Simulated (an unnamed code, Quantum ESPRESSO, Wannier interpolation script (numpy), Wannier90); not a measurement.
# Fe: anomalous Hall and Nernst conductivities from Wannier functions, part 2 of 3

Aim: the intrinsic anomalous Hall and Nernst conductivities of Fe, and how far they are converged.

Quantum ESPRESSO and Wannier90; PBEsol, plane waves, spinors with spin–orbit coupling; Wannier interpolation.

So far. Step 2 (Self-consistent run): The run ends ferromagnetic, in the typed pattern.

### 7. Check of the interpolation

Level of this step: PBEsol plane-wave DFT on spinors with spin-orbit coupling, PseudoDojo norm-conserving fully relativistic potentials; Wannier interpolation (Wannier90).

Before any sum the model is held against the path.

Input file w.win:

```
(the same file with)
geninterp = true
```

On the command line:

```sh
$ OMP_NUM_THREADS=1 postw90.x w > geninterp.out
```

Output:

```text
[excerpt: banners, tables of k-points and intermediate centres left out]
                                    SYSTEM
                                    ------
                              Lattice Vectors (Ang)
                    a_1    -1.420163   1.420163   1.420163
                    a_2     1.420163  -1.420163   1.420163
                    a_3     1.420163   1.420163  -1.420163
                   Unit Cell Volume:      11.45710  (Ang^3)
                        Reciprocal-Space Vectors (Ang^-1)
                    b_1     0.000000   2.212135   2.212135
                    b_2     2.212135   0.000000   2.212135
                    b_3     2.212135   2.212135   0.000000
 *----------------------------------------------------------------------------*
 |   Site       Fractional Coordinate          Cartesian Coordinate (Ang)     |
 +----------------------------------------------------------------------------+
 | fe   1   0.00000   0.00000   0.00000   |    0.00000   0.00000   0.00000    |
 *----------------------------------------------------------------------------*
 *-------------------------------- POSTW90 -----------------------------------*
 |  Number of Wannier Functions               :                18             |
 |  Number of electrons per state             :                 1             |
 |  Scissor shift applied to conduction bands :             0.000             |
 |  Number of valence bands                   :       not defined             |
 |  Fermi energy (eV)                         :             0.000             |
 |  Output verbosity (1=low, 5=high)          :                 1             |
 |  Timing Level (1=low, 5=high)              :                 1             |
 |  Optimisation (0=memory, 3=speed)          :                 3             |
[... cut ...]
 |  Global interpolation k-points defined     :                 F             |
 *----------------------------------------------------------------------------*
 *----------------------------------------------------------------------------*
 *------------------------Generic Band Interpolation--------------------------*
 |  Compute Properties at given k-points      :                 T             |
 |  Calculate band gradients                  :                 F             |
 |  Write data into a single file             :                 T             |
 *----------------------------------------------------------------------------*
 *---------------------------------- K-MESH ----------------------------------*
 +----------------------------------------------------------------------------+
 |                    Distance to Nearest-Neighbour Shells                    |
 |                    ------------------------------------                    |
 |          Shell             Distance (Ang^-1)          Multiplicity         |
 |          -----             -----------------          ------------         |
 +----------------------------------------------------------------------------+
 | The b-vectors are chosen automatically                                     |
 | The following shells are used:                       1                     |
 +----------------------------------------------------------------------------+
 |                        Shell   # Nearest-Neighbours                        |
 |                        -----   --------------------                        |
 |                          1              12                                 |
 +----------------------------------------------------------------------------+
 | Completeness relation is fully satisfied [Eq. (B1), PRB 56, 12847 (1997)]  |
 +----------------------------------------------------------------------------+
 |                  b_k Vectors (Ang^-1) and Weights (Ang^2)                  |
 |                  ----------------------------------------                  |
 |            No.         b_k(x)      b_k(y)      b_k(z)        w_b           |
 |            ---        --------------------------------     --------        |
 +----------------------------------------------------------------------------+
 |                           b_k Directions (Ang^-1)                          |
 |                           -----------------------                          |
 |            No.           x           y           z                         |
 |            ---        --------------------------------                     |
 +----------------------------------------------------------------------------+
 Reading restart information from file w.chk :
 written on   at 19:31:18 ... done
 *---------------------------------------------------------------------------*
 |                      Generic Band Interpolation routines                  |
 *---------------------------------------------------------------------------*
 |                                All done.                                  |
 *---------------------------------------------------------------------------*
 All done: postw90 exiting
```

Wannier model against the run's bands. The electronic bands at the labelled points (eV, zero at the Fermi level; # counts the bands kept):

```csv
point,#5,#6,#7,#8,#9,#10,#11,#12
Γ,-2.29,-1.10,-1.09,-0.33,-0.31,-0.28,1.70,1.70
halfway,-1.88,-1.15,-0.73,0.04,0.06,0.22,1.01,2.67
H,0.08,0.11,0.15,2.38,2.42,2.46,10.71,10.76
halfway,-1.93,-1.32,0.01,0.24,0.76,2.56,5.75,6.92
N,-1.04,-0.89,0.37,0.38,0.53,1.57,1.97,2.74
halfway,-1.27,-1.10,-1.02,-0.97,-0.64,1.05,1.37,1.79
Γ,-2.29,-1.10,-1.09,-0.33,-0.31,-0.28,1.70,1.70
halfway,-1.28,-1.27,-1.08,-1.05,0.02,1.66,1.69,2.09
P,-1.82,-1.82,-0.86,-0.86,2.00,2.00,9.30,9.31
halfway,-1.84,-1.39,-0.58,-0.57,1.72,1.74,8.72,8.76
H,0.08,0.11,0.15,2.38,2.42,2.46,10.71,10.76
```

The same for DFT:

```csv
point,#5,#6,#7,#8,#9,#10,#11,#12
Γ,-2.29,-1.10,-1.09,-0.33,-0.31,-0.28,1.70,1.70
H,0.07,0.11,0.14,2.38,2.42,2.45,9.60,9.66
N,-1.03,-0.89,0.38,0.43,0.53,1.57,1.97,2.72
Γ,-2.29,-1.10,-1.09,-0.33,-0.31,-0.28,1.70,1.70
P,-1.80,-1.79,-0.86,-0.86,2.02,2.02,8.50,8.53
H,0.07,0.11,0.14,2.38,2.42,2.45,9.60,9.66
```

Numbers from this step:

| Quantity | Value |
| --- | --- |
| miss along the path near the Fermi energy, r.m.s. | 0.0071 eV |
| miss along the path near the Fermi energy, largest | 0.0535 eV |

### 8. Hall conductivity by postw90

postw90 sums the same curvature point by point at zero temperature, here on a coarse mesh as a check of size and sign.

Input file w.win:

```
(the same file with)
berry = true
berry_task = ahc
berry_kmesh = 35 35 35
berry_curv_adpt_kmesh = 5
berry_curv_adpt_kmesh_thresh = 200
fermi_energy_min = 17.1986
fermi_energy_max = 19.1986
fermi_energy_step = 0.1
```

On the command line:

```sh
$ OMP_NUM_THREADS=1 mpirun -n 4 postw90.x w > ahc.out
```

Output:

```text
[excerpt: banners, tables of k-points and intermediate centres left out]
                                    SYSTEM
                                    ------
                              Lattice Vectors (Ang)
                    a_1    -1.420163   1.420163   1.420163
                    a_2     1.420163  -1.420163   1.420163
                    a_3     1.420163   1.420163  -1.420163
                   Unit Cell Volume:      11.45710  (Ang^3)
                        Reciprocal-Space Vectors (Ang^-1)
                    b_1     0.000000   2.212135   2.212135
                    b_2     2.212135   0.000000   2.212135
                    b_3     2.212135   2.212135   0.000000
 *----------------------------------------------------------------------------*
 |   Site       Fractional Coordinate          Cartesian Coordinate (Ang)     |
 +----------------------------------------------------------------------------+
 | fe   1   0.00000   0.00000   0.00000   |    0.00000   0.00000   0.00000    |
 *----------------------------------------------------------------------------*
 *-------------------------------- POSTW90 -----------------------------------*
 |  Number of Wannier Functions               :                18             |
 |  Number of electrons per state             :                 1             |
 |  Scissor shift applied to conduction bands :             0.000             |
 |  Number of valence bands                   :       not defined             |
 |  Fermi energy     :      21 steps from   17.199 to   19.199 eV             |
 |  Output verbosity (1=low, 5=high)          :                 1             |
 |  Timing Level (1=low, 5=high)              :                 1             |
 |  Optimisation (0=memory, 3=speed)          :                 3             |
[... cut ...]
 ==========     0.4640     0.4640  -481.9343
 Fermi energy (ev):   18.1986
  Points triggering refinement:   80( 0.19%)
 AHC (S/cm)       x          y          z
 ==========     0.4568     0.4568  -679.9612
 Fermi energy (ev):   18.2986
  Points triggering refinement:    8( 0.02%)
 AHC (S/cm)       x          y          z
 ==========     0.0688     0.0688  -457.1573
 Fermi energy (ev):   18.3986
  Points triggering refinement:    8( 0.02%)
 AHC (S/cm)       x          y          z
 ==========    -0.0205    -0.0205  -453.1796
 Fermi energy (ev):   18.4986
  Points triggering refinement:   16( 0.04%)
 AHC (S/cm)       x          y          z
 ==========     0.6689     0.6689  -712.2231
 Fermi energy (ev):   18.5986
  Points triggering refinement:    0( 0.00%)
 AHC (S/cm)       x          y          z
 ==========     0.0000     0.0000  -411.9092
 Fermi energy (ev):   18.6986
  Points triggering refinement:    0( 0.00%)
 AHC (S/cm)       x          y          z
 ==========     0.0000     0.0000  -449.6606
 Fermi energy (ev):   18.7986
  Points triggering refinement:    0( 0.00%)
 AHC (S/cm)       x          y          z
 ==========    -0.0000     0.0000  -500.2618
 Fermi energy (ev):   18.8986
  Points triggering refinement:    0( 0.00%)
 AHC (S/cm)       x          y          z
 ==========     0.0000     0.0000  -331.5677
 Fermi energy (ev):   18.9986
  Points triggering refinement:    0( 0.00%)
 AHC (S/cm)       x          y          z
 ==========     0.0000     0.0000  -408.3356
 Fermi energy (ev):   19.0986
  Points triggering refinement:    0( 0.00%)
 AHC (S/cm)       x          y          z
 ==========     0.0000     0.0000  -337.8462
 Fermi energy (ev):   19.1986
  Points triggering refinement:    0( 0.00%)
 AHC (S/cm)       x          y          z
 ==========     0.0000     0.0000  -231.6282
 All done: postw90 exiting
```

T = 0 K, mesh [35, 35, 35]. Anomalous Hall conductivity against shift of the Fermi energy, zero at the Fermi energy typed for the model:

```csv
shift of the Fermi energy (eV),yz = zx (S/cm),xy (S/cm)
-1.000,-1.8,-856
-0.900,-49.2,-657
-0.800,0,368
-0.700,0,254
-0.600,1.3,-18.7
-0.500,0,-227
-0.400,0.7,-415
-0.300,0.2,-592
-0.200,0,-498
-0.100,0.5,-482
0.000,0.5,-680
0.100,0.1,-457
0.200,0,-453
0.300,0.7,-712
0.400,0,-412
0.500,0,-450
0.600,0,-500
0.700,0,-332
0.800,0,-408
0.900,0,-338
1.000,0,-232
```

The scan is centred on the Fermi energy typed for the model. At zero temperature and on this coarse mesh it is a rough check: at zero shift it gives (0, 0, -680) S/cm, and the dense sum at 300 K, made further on, gives (0, 0, -710).

### 9. Orbital magnetisation by postw90

The orbital magnetisation comes from the same model with one more set of matrix elements.

Input file w.win:

```
(the same file with)
berry = true
berry_task = morb
berry_kmesh = 42 42 42
fermi_energy = 18.1986
```

On the command line:

```sh
$ OMP_NUM_THREADS=1 mpirun -n 4 postw90.x w > morb.out
```

Output:

```text
[excerpt: banners, tables of k-points and intermediate centres left out]
                                    SYSTEM
                                    ------
                              Lattice Vectors (Ang)
                    a_1    -1.420163   1.420163   1.420163
                    a_2     1.420163  -1.420163   1.420163
                    a_3     1.420163   1.420163  -1.420163
                   Unit Cell Volume:      11.45710  (Ang^3)
                        Reciprocal-Space Vectors (Ang^-1)
                    b_1     0.000000   2.212135   2.212135
                    b_2     2.212135   0.000000   2.212135
                    b_3     2.212135   2.212135   0.000000
 *----------------------------------------------------------------------------*
 |   Site       Fractional Coordinate          Cartesian Coordinate (Ang)     |
 +----------------------------------------------------------------------------+
 | fe   1   0.00000   0.00000   0.00000   |    0.00000   0.00000   0.00000    |
 *----------------------------------------------------------------------------*
 *-------------------------------- POSTW90 -----------------------------------*
 |  Number of Wannier Functions               :                18             |
 |  Number of electrons per state             :                 1             |
 |  Scissor shift applied to conduction bands :             0.000             |
 |  Number of valence bands                   :       not defined             |
 |  Fermi energy (eV)                         :            18.199             |
 |  Output verbosity (1=low, 5=high)          :                 1             |
 |  Timing Level (1=low, 5=high)              :                 1             |
 |  Optimisation (0=memory, 3=speed)          :                 3             |
[... cut ...]
 |  Upper eigenvalue for optical responses    :            21.867             |
 |  Using global smearing parameters                                          |
 |  Grid size                                 :    42 x  42 x  42             |
 |  Adaptive refinement                       :              none             |
 *----------------------------------------------------------------------------*
 *---------------------------------- K-MESH ----------------------------------*
 +----------------------------------------------------------------------------+
 |                    Distance to Nearest-Neighbour Shells                    |
 |                    ------------------------------------                    |
 |          Shell             Distance (Ang^-1)          Multiplicity         |
 |          -----             -----------------          ------------         |
 +----------------------------------------------------------------------------+
 | The b-vectors are chosen automatically                                     |
 | The following shells are used:                       1                     |
 +----------------------------------------------------------------------------+
 |                        Shell   # Nearest-Neighbours                        |
 |                        -----   --------------------                        |
 |                          1              12                                 |
 +----------------------------------------------------------------------------+
 | Completeness relation is fully satisfied [Eq. (B1), PRB 56, 12847 (1997)]  |
 +----------------------------------------------------------------------------+
 |                  b_k Vectors (Ang^-1) and Weights (Ang^2)                  |
 |                  ----------------------------------------                  |
 |            No.         b_k(x)      b_k(y)      b_k(z)        w_b           |
 |            ---        --------------------------------     --------        |
 +----------------------------------------------------------------------------+
 |                           b_k Directions (Ang^-1)                          |
 |                           -----------------------                          |
 |            No.           x           y           z                         |
 |            ---        --------------------------------                     |
 +----------------------------------------------------------------------------+
 Reading restart information from file w.chk :
 written on   at 19:31:18 ... done
 Reading overlaps from w.mmn in get_AA_R
 Reading overlaps from w.mmn in get_BB_R
 Reading uHu overlaps from w.uHu in get_CC_R
 Properties calculated in module  b e r r y
   * Orbital magnetization
 Interpolation grid: 42 42 42
 Fermi energy (ev) =   18.198600
 M_orb (bohr magn/cell)        x          y          z
 ======================     -0.0000000001     0.0000000001    -0.0650476237
 All done: postw90 exiting
```

M_orb = (0.0000, 0.0000, -0.0650) μB a cell, in postw90's sign (it counts the electron's negative charge, so orbital angular momentum parallel to the spin gives a negative number along the spin axis). The atom-centred orbital moment of the model is 0.056 μB; the modern theory also counts itinerant currents.

(Continued in part 3 of 3.)

[Logs and program files are shortened in this print: banners, set-up blocks, solver, clock and traceback lines can be left out without a mark of their own.]

[Logs are printed without paths, hosts, clocks, repeated set-up lines and the standing remarks that a program may print on its own settings, such as how far it seeks lower states.]

[Hosts, paths, dates, database ids (printed as entryN), source tags and the programs' standing remarks are cut or masked in the printed files.]

[Where a cell is said to come from a database of computed structures, the database is the Materials Project.]

[Lattice constants of own cells that a recipe calls measured were typed without a cited source.]

[This study's Quantum ESPRESSO runs used version 7.5.]
